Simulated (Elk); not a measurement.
# Li3OCl (Pm-3m): optical spectra by all-electron TDDFT kernels and BSE, part 2 of 2

Can a cheap TDDFT kernel stand in for the Bethe-Salpeter equation in Li3OCl (Pm-3m)?

Elk 11.2.3 (patched build); PBEsol with a scissors shift, linear response and BSE, all-electron APW+lo. Known limits of the many-body steps: not at the basis limit; coarse k mesh; bindings not settled in the k mesh.

So far. Step 8 (Adiabatic LDA kernel): ε(0) = 2.70, tallest peak 4.82 at 10.41 eV. Step 10 (BSE): ε(0) = 2.41, tallest peak 6.82 at 6.60 eV; lowest state 6.291 eV.

**11. BSE, triplet (no exchange term)**

Level of this step: Bethe-Salpeter equation on PBEsol with a scissors shift, all-electron APW+lo (Elk).

Contents of elk.in:

```
tasks
  185
  186
  187

xctype
  22

rgkmax
  8.5

gmaxvr
  18.0

lmaxapw
  10

lmaxo
  8

nxlo
  2

lorbcnd
  .true.

autolinengy
  .true.

tshift
  .false.

ngridk
  4 4 4

vkloff
  0.05 0.15 0.25

nempty
  10

swidth
  0.00551

scissor
  0.08992

gmaxrf
  2.5

wplot
  323 100 0
  0.0 0.5939

optcomp
  1 1
  2 2
  3 3

nvbse
  4

ncbse
  4

hxbse
  .false.

sppath
  './'

avec
  7.3856865327 0.0000000000 0.0000000000
  0.0000000000 7.3856865327 0.0000000000
  0.0000000000 0.0000000000 7.3856865327

atoms
  3
  'Li.in'
  3
  0.0000000000 0.5000000000 0.5000000000
  0.5000000000 0.0000000000 0.5000000000
  0.5000000000 0.5000000000 0.0000000000
  'Cl.in'
  1
  0.0000000000 0.0000000000 0.0000000000
  'O.in'
  1
  0.5000000000 0.5000000000 0.5000000000
```

On the command line:

```sh
$ OMP_NUM_THREADS=4 elk > log
```

Numbers of over 12 decimals in the logs are rounded to 6 here.

The log of the run:

```text
┌─────────────────────────────────┐
│ Elk code version 11.2.3 started │
└─────────────────────────────────┘

Info(readinput): the functional depends on the density's gradient
 muffin-tin radial points multiplied by    2.00000
 (not where nrmtscf is given)

┌────────────────────┐
│ Current task : 185 │
└────────────────────┘

Info(writehmlbse): setting up BSE Hamiltonian matrix
Info(hmldbse): 1 of 64 k-points
Info(hmldbse): 2 of 64 k-points
[... further progress lines ...]

Info(writehmlbse): BSE Hamiltonian matrix written to HMLBSE.OUT

┌────────────────────┐
│ Current task : 186 │
└────────────────────┘
Info(writeevbse): diagonalising the BSE Hamiltonian matrix

Info(writeevbse):
 BSE eigenvectors and eigenvalues written to EVBSE.OUT
 BSE eigenvalues written to EIGVAL_BSE.OUT

┌────────────────────┐
│ Current task : 187 │
└────────────────────┘

Info(dielectric_bse):
 dielectric tensor written to EPSILON_BSE_ij.OUT
 for components
  i = 1, j = 1
  i = 2, j = 2
  i = 3, j = 3

┌──────────────────┐
│ Elk code stopped │
└──────────────────┘
```

Run time: 2.1 min. Hardware: 4 threads of Arm Neoverse V1, shared host; peak memory 0.28 GiB; 8.9 min of CPU time.

The lowest triplet lies at 6.242 eV; without spin-orbit coupling triplets are dark, so no spectrum is read.

**12. BSE, no direct term**

elk.in, as its differences from that of step 11:

```diff
@@ -65,3 +65,3 @@
 
-hxbse
+hdbse
   .false.
```

On the command line:

```sh
$ OMP_NUM_THREADS=4 elk > log
```

The log of the run:

```text
┌─────────────────────────────────┐
│ Elk code version 11.2.3 started │
└─────────────────────────────────┘

Info(readinput): the functional depends on the density's gradient
 muffin-tin radial points multiplied by    2.00000
 (not where nrmtscf is given)

┌────────────────────┐
│ Current task : 185 │
└────────────────────┘

Info(writehmlbse): setting up BSE Hamiltonian matrix
Info(hmlxbse): 1 of 64 k-points
Info(hmlxbse): 3 of 64 k-points
[... further progress lines ...]

Info(writehmlbse): BSE Hamiltonian matrix written to HMLBSE.OUT

┌────────────────────┐
│ Current task : 186 │
└────────────────────┘
Info(writeevbse): diagonalising the BSE Hamiltonian matrix

Info(writeevbse):
 BSE eigenvectors and eigenvalues written to EVBSE.OUT
 BSE eigenvalues written to EIGVAL_BSE.OUT

┌────────────────────┐
│ Current task : 187 │
└────────────────────┘

Info(dielectric_bse):
 dielectric tensor written to EPSILON_BSE_ij.OUT
 for components
  i = 1, j = 1
  i = 2, j = 2
  i = 3, j = 3

┌──────────────────┐
│ Elk code stopped │
└──────────────────┘
```

Run time: 49 s. Hardware: 4 threads; peak memory 0.3 GiB; 4.5 min of CPU time.

ε(0) = 2.07, tallest peak 5.37 at 10.61 eV; lowest state 7.261 eV.

**13. BSE, fewer transitions**

elk.in, as its differences from that of step 12:

```diff
@@ -60,9 +60,6 @@
 nvbse
-  4
+  3
 
 ncbse
-  4
-
-hdbse
-  .false.
+  3
```

On the command line:

```sh
$ OMP_NUM_THREADS=4 elk > log
```

The log of the run:

```text
┌─────────────────────────────────┐
│ Elk code version 11.2.3 started │
└─────────────────────────────────┘

Info(readinput): the functional depends on the density's gradient
 muffin-tin radial points multiplied by    2.00000
 (not where nrmtscf is given)

┌────────────────────┐
│ Current task : 185 │
└────────────────────┘

Info(writehmlbse): setting up BSE Hamiltonian matrix
Info(hmlxbse): 1 of 64 k-points
Info(hmlxbse): 2 of 64 k-points
[... further progress lines ...]

Info(writehmlbse): BSE Hamiltonian matrix written to HMLBSE.OUT

┌────────────────────┐
│ Current task : 186 │
└────────────────────┘
Info(writeevbse): diagonalising the BSE Hamiltonian matrix

Info(writeevbse):
 BSE eigenvectors and eigenvalues written to EVBSE.OUT
 BSE eigenvalues written to EIGVAL_BSE.OUT

┌────────────────────┐
│ Current task : 187 │
└────────────────────┘

Info(dielectric_bse):
 dielectric tensor written to EPSILON_BSE_ij.OUT
 for components
  i = 1, j = 1
  i = 2, j = 2
  i = 3, j = 3

┌──────────────────┐
│ Elk code stopped │
└──────────────────┘
```

Elapsed: 2.3 min, on 4 threads; peak memory 0.28 GiB.

ε(0) = 1.85, tallest peak 5.37 at 6.65 eV; lowest state 6.299 eV.

**14. BSE, beyond Tamm-Dancoff**

elk.in, as its differences from that of step 13:

```diff
@@ -60,6 +60,9 @@
 nvbse
-  3
+  4
 
 ncbse
-  3
+  4
+
+bsefull
+  .true.
```

On the command line:

```sh
$ OMP_NUM_THREADS=4 elk > log
```

The log of the run:

```text
┌─────────────────────────────────┐
│ Elk code version 11.2.3 started │
└─────────────────────────────────┘

Info(readinput): the functional depends on the density's gradient
 muffin-tin radial points multiplied by    2.00000
 (not where nrmtscf is given)

┌────────────────────┐
│ Current task : 185 │
└────────────────────┘

Info(writehmlbse): setting up BSE Hamiltonian matrix
Info(hmlxbse): 1 of 64 k-points
Info(hmlxbse): 2 of 64 k-points
[... further progress lines ...]

Info(writehmlbse): BSE Hamiltonian matrix written to HMLBSE.OUT

┌────────────────────┐
│ Current task : 186 │
└────────────────────┘
Info(writeevbse): diagonalising the BSE Hamiltonian matrix

Info(writeevbse):
 BSE eigenvectors and eigenvalues written to EVBSE.OUT
 BSE eigenvalues written to EIGVAL_BSE.OUT

┌────────────────────┐
│ Current task : 187 │
└────────────────────┘

Info(dielectric_bse):
 dielectric tensor written to EPSILON_BSE_ij.OUT
 for components
  i = 1, j = 1
  i = 2, j = 2
  i = 3, j = 3

┌──────────────────┐
│ Elk code stopped │
└──────────────────┘
```

Wall time 5 min (4 threads); peak memory 0.34 GiB.

ε(0) = 2.41, tallest peak 6.83 at 6.60 eV; lowest state 6.290 eV.

**15. BSE, more valence bands than there are**

elk.in, as its differences from that of step 14:

```diff
@@ -60,3 +60,3 @@
 nvbse
-  4
+  200
 
@@ -64,5 +64,2 @@
   4
-
-bsefull
-  .true.
```

On the command line:

```sh
$ OMP_NUM_THREADS=4 elk > log
```

The log of the run:

```text
┌─────────────────────────────────┐
│ Elk code version 11.2.3 started │
└─────────────────────────────────┘

Info(readinput): the functional depends on the density's gradient
 muffin-tin radial points multiplied by    2.00000
 (not where nrmtscf is given)

┌────────────────────┐
│ Current task : 185 │
└────────────────────┘

Error(genidxbse): not enough valence states, reduce nvbse
```

Run time: 0.57 s. Hardware: 4 threads; peak memory 0.14 GiB.

The run stopped with an error after 0.57 s.

The program's words: Error(genidxbse): not enough valence states, reduce nvbse

The fault put into this input: more valence bands than there are.

**16. The spectra together**

All on the shifted 4×4×4 mesh, broadened by 0.15 eV. Times are wall times on 4 threads of Arm Neoverse V1, shared host, good to a factor of about two. BSE times leave out the screening step.

| level | ε(0) | tallest peak (eV) | height | lowest state (eV) | binding (eV) | time |
| --- | --- | --- | --- | --- | --- | --- |
| independent particles | 2.88 | 10.36 | 5.59 | - | - | 5 s |
| RPA with local fields | 2.62 | 10.41 | 4.57 | - | - | 24 s |
| bootstrap kernel | 3.13 | 8.21 | 8.53 | - | - | 24 s |
| adiabatic LDA kernel | 2.70 | 10.41 | 4.82 | - | - | 27 s |
| BSE | 2.41 | 6.60 | 6.82 | 6.291 | 0.965 | 2.9 min |
| BSE, triplet (no exchange term) | - | - | - | 6.242 | 1.014 | 2.1 min |
| BSE, no direct term | 2.07 | 10.61 | 5.37 | 7.261 | -0.005 | 49 s |
| BSE, fewer transitions | 1.85 | 6.65 | 5.37 | 6.299 | 0.957 | 2.3 min |
| BSE, beyond Tamm-Dancoff | 2.41 | 6.60 | 6.83 | 6.290 | 0.966 | 5 min |

**17. What came out**

| Property | Result |
| --- | --- |
| PBEsol gap | 4.61 eV |
| TB09 gap | 6.87 eV (loop not fully converged; the shift rests on it) |
| lowest exciton, BSE | 6.29 eV (not settled in the k mesh) |
| kernel nearest to BSE | bootstrap kernel |

What this shows: Judged by the weight under ε₂ up to 1 eV above the direct gap, bootstrap kernel comes nearest to BSE (62 % of it); the others hold 16 % (independent particles), 16 % (adiabatic LDA kernel) and 15 % (RPA with local fields). BSE puts the lowest exciton at 6.29 eV, 0.97 eV under the least direct gap on this mesh; one mesh cell's Coulomb term is 1.00 eV, so the binding is not shown settled. Local fields lower ε(0) from 2.88 to 2.62. BSE gives 2.41 from its narrow window of bands, against 2.07 without the direct term. No kernel puts its tallest peak under the direct gap; smaller peaks under it are not judged by this test. The variant «triplet (no exchange term)» moves the lowest state by −0.049 eV. The variant «no direct term» moves the lowest state by +0.970 eV. The variant «fewer transitions» moves the lowest state by +0.008 eV. The variant «beyond Tamm-Dancoff» moves the lowest state by under 1 meV. The mesh is coarse, so peak shapes are jagged and only trends between levels carry over. The shifted mesh breaks the symmetry, so axes that should agree can differ.

[Paths, hosts, dates, memory and timing lines, banners, echoed tables and standing remarks are left out of the program output.]

[Logs are printed without paths, hosts, clocks, repeated set-up lines and the standing remarks that a program may print on its own settings, such as how far it seeks lower states.]

[Runs of the session that timed out or met a known fault of the program may be left out.]

[Hosts, paths, dates, database ids (printed as entryN), source tags and the programs' standing remarks are cut or masked in the printed files.]
